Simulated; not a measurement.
# Nb_Al (−1) in a 72-atom cell of AlN (P6_3mc)

Aim: the structure, spin and electronic states of Nb_Al in AlN (P6_3mc) with charge −1. The model is a cell of 72 host atoms with 1 Al taken out and 1 Nb put in.

Program: an electronic-structure code. Level of theory: plane-wave PAW DFT, r2SCAN; relaxation and single points of a defect supercell at fixed charge in a uniform background. Results are calculated unless marked as measured.

**1. Set-up**

The cell holds 72 atoms: 35 Al, 36 N and 1 Nb. Its edges and angles: a = 9.320 Å, b = 9.320 Å, c = 9.956 Å, α = 90.0°, β = 90.0°, γ = 120.0°. It derives from AlN (space group P6_3mc). Nearest the centre at fractional (0.444, 0.556, 0.500): Nb34 at 0.00 Å, N11 at 1.89 Å, N43 at 1.89 Å, N35 at 1.89 Å, N40 at 1.90 Å, Al9 at 3.07 Å, Al13 at 3.07 Å, Al41 at 3.07 Å. The cell carries charge −1.

As a file:

```xyz
72
Lattice="9.3196 0.0000 0.0000 -4.6598 8.0710 0.0000 0.0000 0.0000 9.9565" Properties=species:S:1:pos:R:3 pbc="T T T"
Al    1.5533    0.8968    2.4852
Al    0.0000    1.7936    4.9743
N     1.5533    0.8968    4.3848
N     0.0000    1.7936    1.8957
Al    1.5533    0.8968    7.4634
Al    0.0000    1.7936    9.9525
N     1.5533    0.8968    9.3631
N     0.0000    1.7936    6.8739
Al    0.0000    3.5871    2.4852
Al   -1.5533    4.4839    4.9743
N     0.0000    3.5871    4.3848
N    -1.5533    4.4839    1.8957
Al    0.0000    3.5871    7.4634
Al   -1.5533    4.4839    9.9525
N     0.0000    3.5871    9.3631
N    -1.5533    4.4839    6.8739
Al   -1.5533    6.2774    2.4852
Al   -3.1065    7.1742    4.9743
N    -1.5533    6.2774    4.3848
N    -3.1065    7.1742    1.8957
Al   -1.5533    6.2774    7.4634
Al   -3.1065    7.1742    9.9525
N    -1.5533    6.2774    9.3631
N    -3.1065    7.1742    6.8739
Al    4.6598    0.8968    2.4852
Al    3.1065    1.7936    4.9743
N     4.6598    0.8968    4.3848
N     3.1065    1.7936    1.8957
Al    4.6598    0.8968    7.4634
Al    3.1065    1.7936    9.9525
N     4.6598    0.8968    9.3631
N     3.1065    1.7936    6.8739
Al    3.1065    3.5871    2.4852
Nb    1.5533    4.4839    4.9743
N     3.1065    3.5871    4.3848
N     1.5533    4.4839    1.8957
Al    3.1065    3.5871    7.4634
Al    1.5533    4.4839    9.9525
N     3.1065    3.5871    9.3631
N     1.5533    4.4839    6.8739
Al    1.5533    6.2774    2.4852
Al    0.0000    7.1742    4.9743
N     1.5533    6.2774    4.3848
N     0.0000    7.1742    1.8957
Al    1.5533    6.2774    7.4634
Al    0.0000    7.1742    9.9525
N     1.5533    6.2774    9.3631
N     0.0000    7.1742    6.8739
Al    7.7663    0.8968    2.4852
Al    6.2130    1.7936    4.9743
N     7.7663    0.8968    4.3848
N     6.2130    1.7936    1.8957
Al    7.7663    0.8968    7.4634
Al    6.2130    1.7936    9.9525
N     7.7663    0.8968    9.3631
N     6.2130    1.7936    6.8739
Al    6.2130    3.5871    2.4852
Al    4.6598    4.4839    4.9743
N     6.2130    3.5871    4.3848
N     4.6598    4.4839    1.8957
Al    6.2130    3.5871    7.4634
Al    4.6598    4.4839    9.9525
N     6.2130    3.5871    9.3631
N     4.6598    4.4839    6.8739
Al    4.6598    6.2774    2.4852
Al    3.1065    7.1742    4.9743
N     4.6598    6.2774    4.3848
N     3.1065    7.1742    1.8957
Al    4.6598    6.2774    7.4634
Al    3.1065    7.1742    9.9525
N     4.6598    6.2774    9.3631
N     3.1065    7.1742    6.8739
```

Screening for the image-charge correction: ε∞ = (4.49, 4.49, 4.72), ε0 = (8.15, 8.15, 9.65), computed on the host (DFPT, PBEsol, on the r2SCAN cell), and a cell off the functional's own equilibrium shifts the ionic part.

The cell's shortest repeat is 9.3 Å.

The run is spin-polarised, with the moment locked to 3 μB.

**2. Geometry, r2SCAN**

Each atom starts 0.05 Å or so off its site in a random direction: a symmetric start keeps its symmetry, and would miss off-centre moves and Jahn–Teller distortions. Forces are taken at one point at (¼, ¼, ¼). The cell holds 1 electron more than the neutral one, with a uniform background that keeps it neutral on the whole. The moment is locked at 3 μB to get this spin state; other moments, where tried, are runs of their own.

qm1_M3.relax/input.yaml

```yaml
crystal:
  lattice:
    - [9.31956554, 9.0e-08, 0.0]
    - [-4.65978284, 8.07098046, 0.0]
    - [0.0, 0.0, 9.95647772]
  atoms:
    - { symbol: Al, position: [0.22222222, 0.11111111, 0.24960167] }
    - { symbol: Al, position: [0.11111111, 0.22222222, 0.49960167] }
    - { symbol: "N", position: [0.22222222, 0.11111111, 0.44039833] }
    - { symbol: "N", position: [0.11111111, 0.22222222, 0.19039833] }
    - { symbol: Al, position: [0.22222222, 0.11111111, 0.74960167] }
    - { symbol: Al, position: [0.11111111, 0.22222222, 0.99960167] }
    - { symbol: "N", position: [0.22222222, 0.11111111, 0.94039833] }
    - { symbol: "N", position: [0.11111111, 0.22222222, 0.69039833] }
    - { symbol: Al, position: [0.22222222, 0.44444444, 0.24960167] }
    - { symbol: Al, position: [0.11111111, 0.55555556, 0.49960167] }
    - { symbol: "N", position: [0.22222222, 0.44444444, 0.44039833] }
    - { symbol: "N", position: [0.11111111, 0.55555556, 0.19039833] }
    - { symbol: Al, position: [0.22222222, 0.44444444, 0.74960167] }
    - { symbol: Al, position: [0.11111111, 0.55555556, 0.99960167] }
    - { symbol: "N", position: [0.22222222, 0.44444444, 0.94039833] }
    - { symbol: "N", position: [0.11111111, 0.55555556, 0.69039833] }
    - { symbol: Al, position: [0.22222222, 0.77777778, 0.24960167] }
    - { symbol: Al, position: [0.11111111, 0.88888889, 0.49960167] }
    - { symbol: "N", position: [0.22222222, 0.77777778, 0.44039833] }
    - { symbol: "N", position: [0.11111111, 0.88888889, 0.19039833] }
    - { symbol: Al, position: [0.22222222, 0.77777778, 0.74960167] }
    - { symbol: Al, position: [0.11111111, 0.88888889, 0.99960167] }
    - { symbol: "N", position: [0.22222222, 0.77777778, 0.94039833] }
    - { symbol: "N", position: [0.11111111, 0.88888889, 0.69039833] }
    - { symbol: Al, position: [0.55555556, 0.11111111, 0.24960167] }
    - { symbol: Al, position: [0.44444444, 0.22222222, 0.49960167] }
    - { symbol: "N", position: [0.55555556, 0.11111111, 0.44039833] }
    - { symbol: "N", position: [0.44444444, 0.22222222, 0.19039833] }
    - { symbol: Al, position: [0.55555556, 0.11111111, 0.74960167] }
    - { symbol: Al, position: [0.44444444, 0.22222222, 0.99960167] }
    - { symbol: "N", position: [0.55555556, 0.11111111, 0.94039833] }
    - { symbol: "N", position: [0.44444444, 0.22222222, 0.69039833] }
    - { symbol: Al, position: [0.55555556, 0.44444444, 0.24960167] }
    - { symbol: Nb, position: [0.44444444, 0.55555556, 0.49960167], spin: 3.0 }
    - { symbol: "N", position: [0.55555556, 0.44444444, 0.44039833] }
    - { symbol: "N", position: [0.44444444, 0.55555556, 0.19039833] }
    - { symbol: Al, position: [0.55555556, 0.44444444, 0.74960167] }
    - { symbol: Al, position: [0.44444444, 0.55555556, 0.99960167] }
    - { symbol: "N", position: [0.55555556, 0.44444444, 0.94039833] }
    - { symbol: "N", position: [0.44444444, 0.55555556, 0.69039833] }
    - { symbol: Al, position: [0.55555556, 0.77777778, 0.24960167] }
    - { symbol: Al, position: [0.44444444, 0.88888889, 0.49960167] }
    - { symbol: "N", position: [0.55555556, 0.77777778, 0.44039833] }
    - { symbol: "N", position: [0.44444444, 0.88888889, 0.19039833] }
    - { symbol: Al, position: [0.55555556, 0.77777778, 0.74960167] }
    - { symbol: Al, position: [0.44444444, 0.88888889, 0.99960167] }
    - { symbol: "N", position: [0.55555556, 0.77777778, 0.94039833] }
    - { symbol: "N", position: [0.44444444, 0.88888889, 0.69039833] }
    - { symbol: Al, position: [0.88888889, 0.11111111, 0.24960167] }
    - { symbol: Al, position: [0.77777778, 0.22222222, 0.49960167] }
    - { symbol: "N", position: [0.88888889, 0.11111111, 0.44039833] }
    - { symbol: "N", position: [0.77777778, 0.22222222, 0.19039833] }
    - { symbol: Al, position: [0.88888889, 0.11111111, 0.74960167] }
    - { symbol: Al, position: [0.77777778, 0.22222222, 0.99960167] }
    - { symbol: "N", position: [0.88888889, 0.11111111, 0.94039833] }
    - { symbol: "N", position: [0.77777778, 0.22222222, 0.69039833] }
    - { symbol: Al, position: [0.88888889, 0.44444444, 0.24960167] }
    - { symbol: Al, position: [0.77777778, 0.55555556, 0.49960167] }
    - { symbol: "N", position: [0.88888889, 0.44444444, 0.44039833] }
    - { symbol: "N", position: [0.77777778, 0.55555556, 0.19039833] }
    - { symbol: Al, position: [0.88888889, 0.44444444, 0.74960167] }
    - { symbol: Al, position: [0.77777778, 0.55555556, 0.99960167] }
    - { symbol: "N", position: [0.88888889, 0.44444444, 0.94039833] }
    - { symbol: "N", position: [0.77777778, 0.55555556, 0.69039833] }
    - { symbol: Al, position: [0.88888889, 0.77777778, 0.24960167] }
    - { symbol: Al, position: [0.77777778, 0.88888889, 0.49960167] }
    - { symbol: "N", position: [0.88888889, 0.77777778, 0.44039833] }
    - { symbol: "N", position: [0.77777778, 0.88888889, 0.19039833] }
    - { symbol: Al, position: [0.88888889, 0.77777778, 0.74960167] }
    - { symbol: Al, position: [0.77777778, 0.88888889, 0.99960167] }
    - { symbol: "N", position: [0.88888889, 0.77777778, 0.94039833] }
    - { symbol: "N", position: [0.77777778, 0.88888889, 0.69039833] }
  host:
    repeats: [3, 3, 2]
    atoms:
      - { symbol: Al, position: [0.66666667, 0.33333333, 0.49920333] }
      - { symbol: Al, position: [0.33333333, 0.66666667, 0.99920333] }
      - { symbol: "N", position: [0.66666667, 0.33333333, 0.88079667] }
      - { symbol: "N", position: [0.33333333, 0.66666667, 0.38079667] }
total_charge: -1
basis:
  ecutwfc: 500
  xc_grid: 2
hamiltonian:
  xc: r2scan
  pseudopotentials: { kind: paw, paw: { folder: soft_1 } }
kpoints:
  mp_grid: { grid: [1, 1, 1], shift: [0.25, 0.25, 0.25] }
magnetization:
  spin_polarized: true
  initial_magnetization: 3
  spin_locking: { lock_magnetization: hard }
scf:
  occupations: { method: fixed }
  max_iter: 60
output:
  forces: true
  charged_corrections:
    epsilon: [4.49, 4.49, 4.72]
    static_epsilon: [8.15, 8.15, 9.65]
    defect_position: [0.444444, 0.555556, 0.499602]
relax:
  f_tol: 0.02
  max_steps: 80
  random_displacement: { amplitude: 0.05, seed: 2957 }
checkpoint:
  write: "../qm1_M3.relax.run"
  compress: false
  write_wavefunctions: true
  write_every: 100000
```

On the command line:

```bash
$ dft run input.yaml --threads 4 --pin off --max-ram 15073MiB --backend cpu --events-out ev --progress --plain --runs-dir out
```

Numbers of over 12 decimals in the logs are rounded to 6 here.

The program printed:

```text
[... repeated set-up lines and file paths are left out, and long positions are rounded to six places ...]
Warning: This run holds its total moment fixed (magnetization.spin_locking.lock_magnetization: hard) and mixes its density by anderson or broyden (scf.mixing.algorithm, typed or taken by auto). [...]
Engine: dft, x86_64-unknown-linux-gnu
Pseudopotentials: kind: paw
Pseudopotential: Al, paw, valence charge 3, recommended cutoff 500 eV (meta_gga), soft_1/Al.paw
Pseudopotential: N, paw, valence charge 5, recommended cutoff 500 eV (meta_gga), soft_1/N.paw
Pseudopotential: Nb, paw, valence charge 13, recommended cutoff 500 eV (meta_gga), soft_1/Nb.paw
Functional definition: r2SCAN
  parameter k0 = 0.174
  parameter k1 = 0.065
  parameter a1 = 4.9479
  exchange = r2scan_x(k0 = k0, k1 = k1, a1 = a1)
  correlation = r2scan_c
Crystal: 72 atoms, lattice volume = 748.907 Å³
Basis set: ecut = 500 eV, 18913 PW (Γ), exchange–correlation on 144×144×150 points (8 copies of the dense FFT grid, shifted against one another)
Bands: 223, of which v1, the nominal top of the filled ones, is band 150 counted from 1 (149 counted from 0)
Symmetry: 1 space group operations
k-points: 1
Non-local potential: Al, projectors of the file, l = 0: 2, l = 1: 2, l = 2: 1
Non-local potential: N, projectors of the file, l = 0: 2, l = 1: 2, l = 2: 1
Non-local potential: Nb, projectors of the file, l = 0: 3, l = 1: 2, l = 2: 2, l = 3: 1
PAW form: soft (Blöchl's): semilocal exchange-correlation on the pseudo side does not see the compensation charge
PAW frozen core: Al, regenerated for the run's functional (the file was generated under x = pbe(κ = 0.804, μ = 0.219515), c = pbe(β = 0.066725))
PAW frozen core: N, regenerated for the run's functional (the file was generated under x = pbe(κ = 0.804, μ = 0.219515), c = pbe(β = 0.066725))
PAW frozen core: Nb, regenerated for the run's functional (the file was generated under x = pbe(κ = 0.804, μ = 0.219515), c = pbe(β = 0.066725))
PAW one-centre angular grid: Al, 302 points (default); XC on 160 Gauss nodes
PAW one-centre angular grid: N, 302 points (default); XC on 160 Gauss nodes
PAW one-centre angular grid: Nb, 590 points (default); XC on 160 Gauss nodes
Initial density: superposition of atomic densities (chi_scale 0.1, normalization cell, long waves kept (reshape's long-wave potential 0.26 eV rms))
Starting moments: Σ|m| = 3 μB on 1 of 72 sites
Initial wavefunctions: pseudopotential atomic-orbital guess
Functional: x = r2scan, c = r2scan; τ floored in thin density (d = 2e-4 eV/Å³)
SCF iter   1: F=—  HF=-37463.278225 eV  |F-HF|=—  |Δ(HF+E_count)|=         —  Δρ=6.70e-2 (↑6.57e-2 ↓6.70e-2)  dr2=1.65e2  dr2_τ=4.90e0  dr2_m=9.79e-1  M=3.000 μB ∫|m|=3.082 μB  β_m=1.20  ethr=3.10e-3  ⟨swp⟩=4.0  Hψ=1435  notcnv=0  defer=139
preconditioner: auto → Resta (q_TF=auto, 2.341 Å⁻¹)  ε∞=3.4  [insulator: Δε(μ)=0.146 eV  Ē_g=14.998 eV  n_scr=162 (ndim 8)  ℏωp=23.1 eV  f_vac=0.000  ε∞_Penn≈3.4]
spin=Collinear: Resta preconditioning applied to the charge; magnetization (m = ρ↑ − ρ↓) channel mixes plain (no charge-response kernel on spin).
SCF iter   2: F=—  HF=-37432.561406 eV  |F-HF|=—  |Δ(HF+E_count)|=    3.07e1  Δρ=3.46e-2 (↑3.43e-2 ↓3.46e-2)  dr2=4.64e1  dr2_τ=3.64e-1  dr2_m=1.49e-2  M=3.000 μB ∫|m|=3.126 μB  β_m=1.20  ethr=3.10e-3  ⟨swp⟩=3.0  Hψ=780  notcnv=0  defer=141  κ⁻¹=1.0e0(r=1)
SCF iter   3: F=—  HF=-37427.982701 eV  |F-HF|=—  |Δ(HF+E_count)|=    4.58e0  Δρ=1.75e-2 (↑1.75e-2 ↓1.74e-2)  dr2=5.68e0  dr2_τ=6.39e-2  dr2_m=1.79e-2  M=3.000 μB ∫|m|=3.142 μB  β_m=1.20  ethr=3.10e-3  ⟨swp⟩=3.5  Hψ=867  notcnv=0  defer=138  κ⁻¹=6.8e-2(r=2)
SCF iter   4: F=—  HF=-37428.644115 eV  |F-HF|=—  |Δ(HF+E_count)|=   6.61e-1  Δρ=1.19e-2 (↑1.19e-2 ↓1.19e-2)  dr2=2.15e0  dr2_τ=3.08e-2  dr2_m=8.17e-4  M=3.000 μB ∫|m|=3.154 μB  β_m=1.20  ethr=1.90e-3  ⟨swp⟩=2.0  Hψ=390  notcnv=0  defer=140  κ⁻¹=6.1e-3(r=3)
SCF iter   5: F=—  HF=-37428.817688 eV  |F-HF|=—  |Δ(HF+E_count)|=   1.74e-1  Δρ=2.20e-3 (↑2.20e-3 ↓1.77e-3)  dr2=1.04e-1  dr2_τ=3.52e-3  dr2_m=6.42e-3  M=3.000 μB ∫|m|=3.171 μB  β_m=1.20  ethr=7.19e-4  ⟨swp⟩=3.5  Hψ=619  notcnv=0  defer=143  κ⁻¹=9.6e-4(r=4)
SCF iter   6: F=—  HF=-37428.840071 eV  |F-HF|=—  |Δ(HF+E_count)|=   2.24e-2  Δρ=1.17e-3 (↑1.17e-3 ↓1.13e-3)  dr2=3.77e-2  dr2_τ=4.62e-4  dr2_m=5.92e-4  M=3.000 μB ∫|m|=3.155 μB  β_m=1.20  ethr=3.47e-5  ⟨swp⟩=2.5  Hψ=692  notcnv=0  defer=143  κ⁻¹=1.9e-4(r=5)
SCF iter   7: F=—  HF=-37428.842216 eV  |F-HF|=—  |Δ(HF+E_count)|=   2.15e-3  Δρ=5.47e-4 (↑5.43e-4 ↓5.47e-4)  dr2=5.23e-3  dr2_τ=1.12e-4  dr2_m=4.52e-5  M=3.000 μB ∫|m|=3.146 μB  β_m=1.20  ethr=1.26e-5  ⟨swp⟩=3.5  Hψ=620  notcnv=0  defer=143  κ⁻¹=3.5e-5(r=6)
SCF iter   8: F=—  HF=-37428.842781 eV  |F-HF|=—  |Δ(HF+E_count)|=   5.64e-4  Δρ=3.32e-4 (↑3.30e-4 ↓3.32e-4)  dr2=1.86e-3  dr2_τ=3.08e-5  dr2_m=2.10e-5  M=3.000 μB ∫|m|=3.146 μB  β_m=1.20  ethr=1.75e-6  ⟨swp⟩=2.0  Hψ=608  notcnv=0  defer=143  κ⁻¹=9.7e-6(r=7)
SCF iter   9: F=—  HF=-37428.843237 eV  |F-HF|=—  |Δ(HF+E_count)|=   4.56e-4  Δρ=1.36e-4 (↑1.36e-4 ↓1.24e-4)  dr2=4.50e-4  dr2_τ=4.11e-6  dr2_m=6.28e-6  M=3.000 μB ∫|m|=3.147 μB  β_m=1.20  ethr=6.23e-7  ⟨swp⟩=2.5  Hψ=611  notcnv=0  defer=143  κ⁻¹=1.5e-6(r=8)
[...]
relax step   8: F+E_penalty+E_count = -37433.89897792 eV  Δ(F+E_penalty+E_count) = -1.040e-4 eV  max|allowed force component| = 9.493e-3 eV/Å  Δτ_max = 0.0022 Å  (7 SCF iters, accepted)
NSCF: frozen V_eff on 1 k-points
the band table was solved once a step of the walk had ended and its energy, with any forces and stress, was formed, with the checks that follow a solve (2427 applications of the Hamiltonian). They found nothing against the state; [...]
iter 1 solved again at ethr=4.40e-12 eV; its pass at ethr=3.10e-3 eV (dr2=1.32e-8 eV) is discarded
SCF iter   1: F=—  HF=-37433.898978 eV  |F-HF|=—  |Δ(HF+E_count)|=         —  Δρ=9.08e-7 (↑8.22e-7 ↓9.08e-7)  dr2=1.31e-8  dr2_τ=2.31e-10  dr2_m=4.80e-10  M=3.000 μB ∫|m|=3.139 μB  β_m=1.20  ethr=4.40e-12  ⟨swp⟩=1.0  Hψ=1242  notcnv=0
SCF iter   2: F=-37433.898978 eV  HF=-37433.898978 eV  |F-HF|=4.85e-9  |Δ(HF+E_count)|=   5.79e-9  Δρ=6.13e-7 (↑6.03e-7 ↓6.13e-7)  dr2=7.41e-9  dr2_τ=8.43e-11  dr2_m=6.42e-11  M=3.000 μB ∫|m|=3.139 μB  ethr=4.39e-12  ⟨swp⟩=3.0  Hψ=907  notcnv=0
SCF 9 converged in 2 iterations: F = -37433.898978 eV  dr2 = 7.41e-9
NSCF: frozen V_eff on 1 k-points
the band table was solved once a step of the walk had ended and its energy, with any forces and stress, was formed, with the checks that follow a solve (1574 applications of the Hamiltonian). They found nothing against the state; [...]
SCF converged after 2 iterations
Stability not checked: this state was not tested for a lower state beside it, because the mixer in use, unlike msr1, does not test its closes by its own steps (another_mixer; see scf.mixing.algorithm and scf.lower_state_search)
Magnetization: 3.0000 μB (151.0000 up, 148.0000 down)
Absolute magnetization: 3.1433 μB (∫|ρ↑−ρ↓|, with the PAW one-centre terms)
Spin contamination: 0.0109 ħ² per cell (⟨S²⟩ above its minimum at these occupations)
Per-site moments (μB) at R_I (Å): [(7.570187947013177e-6, 0.775551), (0.0021502, 0.759468), (0.00103664, 0.777010), [... 69 left out ...]
Free energy (F): -37433.898978 eV
Harris-Foulkes:  -37433.898978 eV  (|F-HF|=4.85e-9)
Internal energy: -37433.898978 eV  (E = F + TS)
E sigma→0 (E₀):  -37433.898978 eV
Fermi energy:    10.803352 (↑ 10.803352, ↓ 7.070608) eV
--- Per-component energies (eV) ---
  E_band       = 299.353742
  E_kinetic    = 6059.601977
  E_local      = -8802.881367  (includes V_loc(G=0)·N_el)
  E_nonlocal   = 1663.123655
  E_hartree    = 3300.275970
  E_xc         = -3605.033930
  E_vxc        = -4454.205039  (∫ρ·V_xc dr)
  E_paw        = -24407.886532  (= ΣΔE_a)
  E_vpaw       = -1006.935080  (= ΣTr[D̂ρ^β])
  E_aug_tail   = 0.000356  (compensation charges beyond the density's cutoff)
  E_vtau       = 240.097547  (kinetic-family band-sum trace: ∫τ·v_τ [+ j·A + Jᵃ·Aᵃ] dr)
  E_ewald      = -11637.738560
  E_core_change = -3.360547  (= ΣΔE_core)
  E_smearing   = -0.000000  (= −TS)
  E_closure    = 0.000000  (closes the sum)
  E_deformation_potential = -17.536493  (in the stress; not in F)
  Σ components = -37433.898978   (vs F -37433.898978, Δ=0.00e0)
--- Forces (eV/Å), atoms counted from 1 ---
  atom   1  Al    -0.00028319     0.00118968     0.00089867
  atom   2  Al     0.00251571     0.00247918     0.00100305
  [... 6 atoms left out ...]
  atom   9  Al     0.00193243     0.00237033     0.00623885
  [... 1 atom left out ...]
  atom  11  N     -0.00243441    -0.00030642    -0.00361778
  [... 1 atom left out ...]
  atom  13  Al    -0.00177653    -0.00216249     0.00124073
  [... 20 atoms left out ...]
  atom  34  Nb     0.00406628    -0.00128195     0.00468909
  atom  35  N     -0.00500248     0.00561629     0.00163935
  [... 1 atom left out ...]
  atom  37  Al     0.00223627    -0.00168401     0.00186622
  [... 2 atoms left out ...]
  atom  40  N     -0.00017600     0.00247439    -0.00269035
  atom  41  Al    -0.00134577    -0.00287963     0.00066843
  [... 1 atom left out ...]
  atom  43  N      0.00175382    -0.00672151     0.00396157
  [... 1 atom left out ...]
  atom  45  Al    -0.00206699     0.00359232     0.00701116
  [... 27 atoms left out ...]
  max |Σ_I F_I| component: 1.32e-2 eV/Å
--- Charged-cell corrections in eV (Makov–Payne, q = -1.000 e, ε = [8.150, 8.150, 9.650]) ---
  F (periodic)     = -37433.898978  (uncorrected; the corrections below are reported, never added to it)
  E_corr1          = +0.262777  (monopole, q²α_M/2ε̄L, of the cell on which ε is isotropic)
  F Makov-Payne    = -37433.636200  (F + E_corr1; no measured alignment; for a localised charge, not one spread in a band: unchecked)
  no potential alignment in this run, which stands beside a crystal: run the host's input off dft write-host-input, and read the two finished runs by dft place-levels (neither reads a slab, a wire or a sheet, whose cell leaves a vacuum)
--- Band table (eV) ---
  k-point 0 ↑: bands = ["-46.5486", "-22.2781", "-22.2440", "-22.1426", [... 215 left out ...] "18.1164", "18.2089", "18.2909", "18.3526"]
  k-point 0 ↓: bands = ["-45.2581", "-20.9635", "-20.8617", "-20.3046", [... 215 left out ...] "18.2331", "18.3093", "18.3371", "18.4888"]
--- Relaxed structure (8 steps of the walk, 7 accepted, 0 SCFs on fresh bases) ---
  F+E_penalty+E_count = -37433.89897792 eV   max|allowed force component| = 9.493e-3 eV/Å
  atoms:
    - { symbol: Al, position: [0.222279, 0.111196, 0.250065] }
    - { symbol: Al, position: [0.107083, 0.220633, 0.499750] }
    [... 6 atoms left out ...]
    - { symbol: Al, position: [0.219047, 0.443114, 0.250332] }
    [... 1 atom left out ...]
    - { symbol: N, position: [0.201400, 0.434290, 0.436026] }
    [... 1 atom left out ...]
    - { symbol: Al, position: [0.219072, 0.443259, 0.754146] }
    [... 20 atoms left out ...]
    - { symbol: Nb, position: [0.464838, 0.566820, 0.500450] }
    - { symbol: N, position: [0.563969, 0.425157, 0.427531] }
    [... 1 atom left out ...]
    - { symbol: Al, position: [0.557410, 0.446434, 0.752402] }
    [... 2 atoms left out ...]
    - { symbol: N, position: [0.441013, 0.554106, 0.715038] }
    - { symbol: Al, position: [0.557249, 0.783600, 0.243319] }
    [... 1 atom left out ...]
    - { symbol: N, position: [0.564363, 0.807219, 0.427599] }
    [... 1 atom left out ...]
    - { symbol: Al, position: [0.557545, 0.778590, 0.752501] }
    [... 27 atoms left out ...]
```

Run time: 1.8 min. Hardware: 4 threads of Intel Xeon 6975P-C (Granite Rapids), shared host; peak memory 2.8 GiB.

(Part 1 of 2 ends here.)

[Logs are printed without paths, hosts, clocks, repeated set-up lines and the standing remarks that a program may print on its own settings, such as how far it seeks lower states.]

[Hosts, paths, dates, database ids (printed as entryN), source tags and the programs' standing remarks are cut or masked in the printed files.]

[A defect's name tells the site on which it was built; relaxed atoms can leave that site.]

[For some hosts the program warned that the k-mesh of the response run may be too coarse for force constants and the static dielectric constant; such warnings are not shown here.]
